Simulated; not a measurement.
# V_C-H in SiC (F-43m), charge +2, part 2 of 2

One charge state (+2) of a complex in SiC (F-43m), run in a cell of 54 host atoms with 1 C taken out and 1 H put in.

Plane-wave PAW DFT, r2SCAN; relaxation and single points of a defect supercell at fixed charge in a uniform background.

So far. Step 2 (Relaxation, r2SCAN): Neighbours of the added atoms: H54: Si28 1.56, Si32 2.28, Si44 2.29 Å.

## 3. Single point on the relaxed structure

Level of this step: plane-wave PAW DFT, r2SCAN; single point of a charged defect supercell on the structure relaxed with r2SCAN; PAW set soft_1.

This run also reports how far each state near the gap is spread, and the spin density at the nuclei.

Input file qp2_M1.point/input.yaml:

```yaml
crystal:
  checkpoint: "../qp2_M1.relax.run"
  host: checkpoint
total_charge: 2
basis:
  ecutwfc: 500
  xc_grid: 2
hamiltonian:
  xc: r2scan
  pseudopotentials: { kind: paw, paw: { folder: soft_1 } }
kpoints:
  mp_grid: { grid: [2, 2, 2], shift: [0.5, 0.5, 0.5] }
magnetization:
  spin_polarized: true
  initial_magnetization: 1
  spin_locking: { lock_magnetization: hard }
scf:
  occupations: { method: fixed }
  max_iter: 100
output:
  forces: true
  eigenvalues: true
  charged_corrections:
    epsilon: 7.06
    static_epsilon: 10.43
    defect_position: [0.416667, 0.416667, 0.416667]
  eigenstates: { localisation: true }
  populations: true
  efg: {}
checkpoint:
  read: "../qp2_M1.relax.run"
  write: "../qp2_M1.point.run"
  compress: false
  write_wavefunctions: false
  write_every: 100000
```

Run with:

```bash
dft run input.yaml --threads 4 --pin off --max-ram 7536MiB --backend cpu --events-out ev --progress --plain --runs-dir out
```

Numbers of over 12 decimals in the logs are rounded to 6 here.

Output:

```text
[...]
crystal.checkpoint: the structure is that of <dir>, a `relax` run, at its step 9: its result, under r2scan at a charge of 2 e; 54 atoms read, 0 with a starting moment; crystal.structure_sha256 for this input is
[...]
Crystal: 54 atoms, lattice volume = 558.142 Å³
Basis set: ecut = 500 eV, 14163 PW (Γ), exchange–correlation on 144×144×144 points (8 copies of the dense FFT grid, shifted against one another)
Bands: 160, of which v1, the nominal top of the filled ones, is band 106 counted from 1 (105 counted from 0)
Symmetry: 1 space group operations
[...]
k-points: 4 of 8 (time reversal used)
[...]
Stability of the state it starts from, as read at its close in the collinear treatment: not read, because the mixer in use, unlike msr1, does not test its closes by its own steps (another_mixer); its run was given moments
Starting moments: Σ|m| = 1 μB on 54 of 54 sites; this step starts from the density that it was given
[...]
SCF iter   1: F=—  HF=-23846.554434 eV  |F-HF|=—  |Δ(HF+E_count)|=         —  Δρ=2.64e-7 (↑2.64e-7 ↓2.59e-7)  dr2=1.16e-9  dr2_τ=5.56e-12  dr2_m=3.22e-12  M=1.000 μB ∫|m|=1.125 μB  β_m=1.20  ethr=1.75e-12  ⟨swp⟩=3.5  Hψ=2990  notcnv=0
[...]
SCF iter   2: F=-23846.554434 eV  HF=-23846.554434 eV  |F-HF|=4.04e-10  |Δ(HF+E_count)|=  3.17e-10  Δρ=1.98e-7 (↑1.98e-7 ↓1.98e-7)  dr2=6.72e-10  dr2_τ=3.12e-12  dr2_m=3.22e-13  M=1.000 μB ∫|m|=1.125 μB  ethr=1.00e-12  ⟨swp⟩=2.0  Hψ=1740  notcnv=0
SCF 1 converged in 2 iterations: F = -23846.554434 eV  dr2 = 6.72e-10
[...]
this state was not tested for a lower state beside it, because the mixer in use, unlike msr1, does not test its closes by its own steps (another_mixer; see scf.mixing.algorithm and scf.lower_state_search)
SCF converged after 2 iterations
Magnetization: 1.0000 μB (106.0000 up, 105.0000 down)
Absolute magnetization: 1.1283 μB (∫|ρ↑−ρ↓|, with the PAW one-centre terms)
[...]
Per-site moments (μB) at R_I (Å): [(0.000167072, 0.776505), (0.000234795, 0.773672), (0.00391688, 0.773672), [... 51 left out ...]
Free energy (F): -23846.554434 eV
[...]
Internal energy: -23846.554434 eV  (E = F + TS)
E sigma→0 (E₀):  -23846.554434 eV
Fermi energy:    10.508857 (↑ 10.508857, ↓ 9.023899) eV
[...]
--- Forces (eV/Å), atoms counted from 1 ---
  atom   1  Si     0.00271291     0.00281495     0.00535420
  atom   2  C     -0.00016879     0.00047036    -0.00086767
  [... 7 atoms left out ...]
  atom  10  C     -0.00826233    -0.00978663     0.00007317
  [... 5 atoms left out ...]
  atom  16  C      0.00773503    -0.01128662     0.00851745
  [... 5 atoms left out ...]
  atom  22  C     -0.00220095    -0.00121273     0.00424600
  [... 4 atoms left out ...]
  atom  27  Si     0.00157543     0.00113755     0.00672674
  atom  28  Si    -0.00573644     0.00448614     0.01678949
  [... 3 atoms left out ...]
  atom  32  Si     0.00073452    -0.00956301    -0.01523354
  atom  33  C     -0.00284046     0.00935865     0.00017258
  [... 10 atoms left out ...]
  atom  44  Si    -0.00757644     0.00276144    -0.01378787
  atom  45  C      0.00306455     0.00314206     0.00058126
  [... 8 atoms left out ...]
  atom  54  H      0.00835052     0.00917591     0.00276182
  max |Σ_I F_I| component: 2.17e-3 eV/Å
--- PAW observables at the nuclei: V_zz in 10²¹ V/m², potentials from the cell's mean, atoms counted from 1 ---
  [... 18 lines on atoms farther from the defect left out ...]
  atom  10  C  V_zz =    +0.952560   η = 0.7222   by run symmetry: allowed
            electrostatic potential = -418.057385 V   contact ρ = 865.674036 e/Å³   contact ρ_s (e/Å³): all electrons +0.039656, valence +0.034356
  [... 10 lines on atoms farther from the defect left out ...]
  atom  16  C  V_zz =    +0.859281   η = 0.7603   by run symmetry: allowed
[...]
atom  22  C  V_zz =    +0.948140   η = 0.7235   by run symmetry: allowed
[...]
atom  27  Si V_zz =    +9.185737   η = 0.1012   by run symmetry: allowed
[...]
atom  28  Si V_zz =    +3.291787   η = 0.0604   by run symmetry: allowed
[...]
atom  32  Si V_zz =   +10.076948   η = 0.0679   by run symmetry: allowed
[...]
atom  33  C  V_zz =    +0.947379   η = 0.7422   by run symmetry: allowed
[...]
atom  44  Si V_zz =   +10.033656   η = 0.0700   by run symmetry: allowed
[...]
atom  45  C  V_zz =    +0.951871   η = 0.7410   by run symmetry: allowed
[...]
atom  54  H  V_zz =    +0.902601   η = 0.0300   by run symmetry: allowed
[...]
--- Charged-cell corrections in eV (Makov–Payne, q = +2.000 e, ε = 7.060 of the electrons, 10.430 with the ions) ---
[...]
E_corr1          = +1.430985  (monopole, q²α_M/2εL)
  F Makov-Payne    = n/a  (the rows are of the electrons' constant alone; dft place-levels tells what screens the charge)
[...]
--- Band table (eV; the first three rows and the last of 8) ---
[...]
[... further k-points left out ...]
--- Löwdin populations: 54 sites ---
  site symbol       q [e]    m [muB]
     0     Si      2.9202    -0.0001
     1      C      4.9565     0.0007
  [... 7 atoms left out ...]
     9      C      4.9280    -0.0058
  [... 5 atoms left out ...]
    15      C      4.9308    -0.0016
  [... 5 atoms left out ...]
    21      C      4.9282    -0.0057
  [... 4 atoms left out ...]
    26     Si      3.0265     0.2436
    27     Si      3.0547     0.1382
  [... 3 atoms left out ...]
    31     Si      2.9966     0.1861
    32      C      4.9299    -0.0050
  [... 10 atoms left out ...]
    43     Si      2.9983     0.1896
    44      C      4.9296    -0.0050
  [... 8 atoms left out ...]
    53      H      1.1249     0.0071
  spilling = 0.010105 (of n_electrons = 211.000000)
```

The job ended after 47 s (4 threads of Arm Neoverse V1, shared host; peak memory 2.7 GiB).

From eigenstates.tsv, first k-point; energies on the run's zero. The participation number counts the atoms that a state is spread over, of 54; bands count from 0.

| spin | band | energy (eV) | occupation | participation | largest share on | share |
| --- | --- | --- | --- | --- | --- | --- |
| down | 99 | 8.363 | 1.00 | 37.9 | C24 | 0.04 |
| down | 100 | 8.443 | 1.00 | 31.9 | C53 | 0.06 |
| down | 101 | 8.503 | 1.00 | 38.1 | C49 | 0.05 |
| down | 102 | 8.521 | 1.00 | 37.5 | C18 | 0.04 |
| down | 103 | 9.013 | 1.00 | 31.9 | C51 | 0.05 |
| down | 104 | 9.024 | 1.00 | 31.7 | C6 | 0.05 |
| down | 105 | 11.225 | 0.00 | 14.8 | Si27 | 0.15 |
| down | 106 | 11.863 | 0.00 | 19.2 | Si27 | 0.14 |
| down | 107 | 11.964 | 0.00 | 30.1 | Si44 | 0.09 |
| down | 108 | 12.209 | 0.00 | 44.9 | Si27 | 0.05 |
| down | 109 | 12.358 | 0.00 | 47.6 | H54 | 0.05 |
| up | 100 | 8.434 | 1.00 | 31.2 | C53 | 0.06 |
| up | 101 | 8.486 | 1.00 | 37.3 | C49 | 0.06 |
| up | 102 | 8.511 | 1.00 | 37.3 | C18 | 0.05 |
| up | 103 | 8.994 | 1.00 | 31.1 | C51 | 0.05 |
| up | 104 | 9.012 | 1.00 | 31.3 | C6 | 0.05 |
| up | 105 | 10.509 | 1.00 | 12.5 | H54 | 0.17 |
| up | 106 | 11.421 | 0.00 | 13.7 | Si27 | 0.17 |
| up | 107 | 11.691 | 0.00 | 15.9 | Si32 | 0.15 |
| up | 108 | 12.118 | 0.00 | 47.3 | Si27 | 0.04 |
| up | 109 | 12.230 | 0.00 | 49.8 | Si7 | 0.03 |
| up | 110 | 12.339 | 0.00 | 41.7 | H54 | 0.06 |

Under r2SCAN at the first k-point of a 2×2×2 shifted mesh, the highest filled state is spin up, spread over 12 of 54 atoms, and the lowest empty one, 0.72 eV above it, is spin down, spread over 15 of 54 atoms.

Valence electrons by atom (Löwdin), nearest atoms first, with the excess over far atoms of the same element, which can also hold differences between inequivalent host sites (the log counts sites from 0):

| atom | distance from the centre (Å) | electrons | excess |
| --- | --- | --- | --- |
| H54 | 0.50 | 1.125 | - |
| Si28 | 2.05 | 3.055 | 0.135 |
| Si32 | 2.09 | 2.997 | 0.077 |
| Si27 | 2.09 | 3.027 | 0.107 |
| Si44 | 2.09 | 2.998 | 0.079 |
| C33 | 3.06 | 4.930 | -0.026 |
| C45 | 3.06 | 4.930 | -0.026 |
| C10 | 3.07 | 4.928 | -0.028 |

The largest moments in the atoms' spheres: H54 0.05, Si27 0.04, Si44 0.03, Si32 0.03, C29 0.02, Si28 0.02 μB.

Isotropic hyperfine couplings from the contact spin densities (Fermi contact term with core polarisation, no dipolar part), the largest:

| atom | isotope | distance from the centre (Å) | contact spin density (e/Å³) | A (MHz) |
| --- | --- | --- | --- | --- |
| Si28 | 29Si | 2.05 | 1.22 | -160.6 |
| Si27 | 29Si | 2.09 | 1.04 | -137.1 |
| Si44 | 29Si | 2.09 | 0.838 | -110.4 |
| Si32 | 29Si | 2.09 | 0.827 | -108.9 |
| H54 | 1H | 0.50 | 0.133 | 88.1 |
| Si9 | 29Si | 4.75 | 0.275 | -36.2 |
| Si21 | 29Si | 4.75 | 0.274 | -36.0 |
| Si25 | 29Si | 4.75 | 0.266 | -35.0 |
| Si3 | 29Si | 4.75 | 0.261 | -34.3 |
| Si7 | 29Si | 4.74 | 0.250 | -32.9 |

From the caveats of place-levels on the r2SCAN run of this state at a 2×2×2 shifted mesh, each cut to its opening words:

- charge +2 (1 μB): it parts from the run at its places by a charge that spreads by about 1.7 Å along one vector (1.3 Å or more is wide), by its potential at epsilon 7.06, taken [...]
- charge +2 (1 μB): its alignment with the host at atomic sites is doubtful: the mean over the far sites moves by -0.2424 eV from their farther parts to their nearer, more than [...]
- charge +2 (1 μB): flagged: stability check not made

## 4. Results

```
charge                                                                 : +2
total moment                                                           : 1.00 μB, locked in the input
energy gained in the first finished relaxation of this state as set up : 3.22 eV, from the start as set up
largest displacement from the places given at the start                : 0.32 Å
atoms nearest to the centre                                            : H 0.50, Si 2.05, Si 2.09, Si 2.09, Si 2.09, C 3.06, C 3.06, C 3.07, C 3.07, C 3.07, C 3.07, C 3.09, C 3.09, C 3.10 Å
correction by place-levels, image charge and alignment (r2SCAN)        : 0.49 eV
highest filled state at the first k-point                              : spin up, spread over 12 of 54 atoms
lowest empty state at the first k-point                                : 0.72 eV above it, spin down, spread over 15 of 54 atoms
largest contact hyperfine coupling                                     : -161 MHz (29Si, Si28)
```

At charge +2 the cell relaxes by 3.22 eV from its start (a figure that depends in part on that start) in its first finished relaxation; after the last one (r2SCAN) atoms stand up to 0.32 Å from the places given at the start; at the first k-point the highest filled state is spread over 12 of 54 atoms and the lowest empty one lies 0.72 eV above it. place-levels (r2SCAN) holds charge +2 at 1 μB, and puts (+3/+2) at 0.39 eV and (+2/+1) at 0.47 eV above the valence top, with a gap of 1.71 eV. The energy fell by 3.219 eV from the randomly displaced start; against the sites as typed, H54 ends farthest off, by 0.32 Å, once the mean shift is taken out. Against a neutral run at the same places, place-levels reads the difference in charge as wide (1.72 Å where it is widest against the cell, wide from 1.31 Å); the carrier so read can be that of either run. Keep in mind: r2SCAN makes the gap too small and tends to spread out bound carriers.

[Logs are printed without paths, hosts, clocks, repeated set-up lines and the standing remarks that a program may print on its own settings, such as how far it seeks lower states.]

[Hosts, paths, dates, database ids (printed as entryN), source tags and the programs' standing remarks are cut or masked in the printed files.]

[A defect's name tells the site on which it was built; relaxed atoms can leave that site.]

[For some hosts the program warned that the k-mesh of the response run may be too coarse for force constants and the static dielectric constant; such warnings are not shown here.]
